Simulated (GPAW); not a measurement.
Two runs on SnO2 (Pnnm).

The structure is orthorhombic, space group Pnnm (No. 58). Conventional cell: a = 4.788 Å, b = 4.867 Å, c = 3.241 Å, α = 90.00°, β = 90.00°, γ = 90.00°. Nearest to Sn lie 6 O at 2.09 to 2.10 Å. Nearest to O lie 3 Sn at 2.09 to 2.10 Å. Farther neighbours and most contacts between anions are not listed.

```
Sn O
1.0
     4.78800    0.00000    0.00000
     0.00000    4.86658    0.00000
     0.00000    0.00000    3.24090
Sn O
2 4
Cartesian
  2.3940 2.4333 1.6204
  0.0000 0.0000 0.0000
  1.3974 1.5624 0.0000
  3.7914 0.8709 1.6204
  0.9966 3.9957 1.6204
  3.3906 3.3042 0.0000
```

The cell and positions are those that the Materials Project relaxed with its own functionals (PBE, PBE+U or r2SCAN), kept fixed. This is not the form that SnO2 usually takes at ambient conditions.

The first (GPAW, G0W0 on LDA, PAW, 2×2×4 mesh, 118 bands, screening to 78 eV, Godby-Needs plasmon pole) moved the gap on the mesh from 0.70 eV to 1.97 eV.

Question: What gap does the second give (GPAW, one-shot Hartree-Fock on LDA, PAW, 2×2×4 mesh, static)?

9.67 eV, that is +7.69 eV from the first. Without screening, exchange opens the gap far too much.

The 2×2×4 mesh is coarse for this cell, which bears on the long-range parts of exchange and screening.

Measured cost of this study's runs, whether or not they are used above (GPAW, SnO2, 6 atoms, cutoff 600 eV), all on 4 MPI ranks of Arm Neoverse V2, shared host:

| run | level | k-mesh | bands | screening cutoff | frequencies | wall time |
| --- | --- | --- | --- | --- | --- | --- |
| SCF | LDA | 6×6×8 | – | – | – | 41 s |
| states at fixed density | LDA | 2×2×4 | 264 | – | – | 47 s |
| G0W0 | LDA | 2×2×4 | 118 | 78 eV | plasmon pole | 24 s |
| hybrid levels | Hartree-Fock on LDA | 2×2×4 | – | – | – | 2.8 s |

Each time is that of one step. Some steps read the files of earlier runs, which need not all be listed here.

[Paths, hosts, dates, memory and timing lines, banners, echoed tables and standing remarks are left out of the program output.]

[Logs are printed without paths, hosts, clocks, repeated set-up lines and the standing remarks that a program may print on its own settings, such as how far it seeks lower states.]

[Runs of the session that timed out or met a known fault of the program may be left out.]

[Hosts, paths, dates, database ids (printed as entryN), source tags and the programs' standing remarks are cut or masked in the printed files.]
